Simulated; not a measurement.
The system is MgCl2 (model structure).

The cell holds 3 atoms: 2 Cl and 1 Mg. Its edges and angles: a = 3.676 Å, b = 3.676 Å, c = 17.740 Å, α = 90.0°, β = 90.0°, γ = 60.0°. All Cd replaced by Mg in a single layer of CdCl2. Vacuum lies along c.

```xyz
3
Lattice="3.6763 0.0067 0.0000 1.8317 3.1873 0.0000 0.0000 0.0000 17.7400" Properties=species:S:1:pos:R:3
Cl   -0.0005   -0.0039   10.2422
Cl    1.8359    1.0611    7.4978
Mg    3.6717    2.1256    8.8700
```

Method: DFT, PBE, plane-wave PAW, default files, scalar-relativistic, independent-particle optical response without local fields. Run with response mesh 12×12×1, line width 0.15 eV, cutoff 420 eV, fixed occupations, geometry relaxed. Values taken over the cell's volume include its vacuum. Excitons and phonon-assisted transitions are missing, and so are local fields; PBE gaps are as a rule too small, which pulls the onset down and the polarisability up.

Question: What does the calculation give for the Im polarisability per area against photon energy?

Light drives vertical transitions, so the absorption sets in only above the least direct gap, 5.97 eV, apart from the broadening. The most distinct maxima of the Im polarisability per area, E ∥ x or y lie at 8.35, 9.85 and 11.10 eV, the highest at 8.35 eV. It passes 3 % of its top at 5.9 eV.

The Im polarisability per area, E ∥ x or y has structure finer than the step of the table below, so its rows give means over 0.5 eV, whole bins alone (the curve runs from 0 to 15 eV). Peaks (eV: height): 8.35: 4.19, 9.85: 2.94, 11.10: 3.50.

The Im polarisability per area, E ∥ x or y by photon energy; means over each step:

photon energy (eV), Im polarisability per area, E ∥ x or y (Å) and a bar:
```
      5.0       0.00 
      5.5       0.00 
      6.0       0.34 ###
      6.5       0.55 #####
      7.0       0.54 ####
      7.5       0.86 #######
      8.0       2.74 ######################
      8.5       3.68 ##############################
      9.0       2.27 ###################
      9.5       2.37 ###################
     10.0       2.68 ######################
     10.5       2.34 ###################
     11.0       3.06 #########################
     11.5       2.46 ####################
     12.0       1.17 ##########
     12.5       1.01 ########
     13.0       1.02 ########
     13.5       0.82 #######
     14.0       0.84 #######
     14.5       0.55 ####
```

Cost of the run (SCF and optical response, PBE, MgCl2, 3 atoms, k-mesh 7×7×1, cutoff 420 eV, dense mesh 12×12×1): 18 s of wall time on 4 threads of Intel Xeon 6975P-C (Granite Rapids), shared host.

[Logs are printed without paths, hosts, clocks, repeated set-up lines and the standing remarks that a program may print on its own settings, such as how far it seeks lower states.]

[Hosts, paths, dates, database ids (printed as entryN), source tags and the programs' standing remarks are cut or masked in the printed files.]
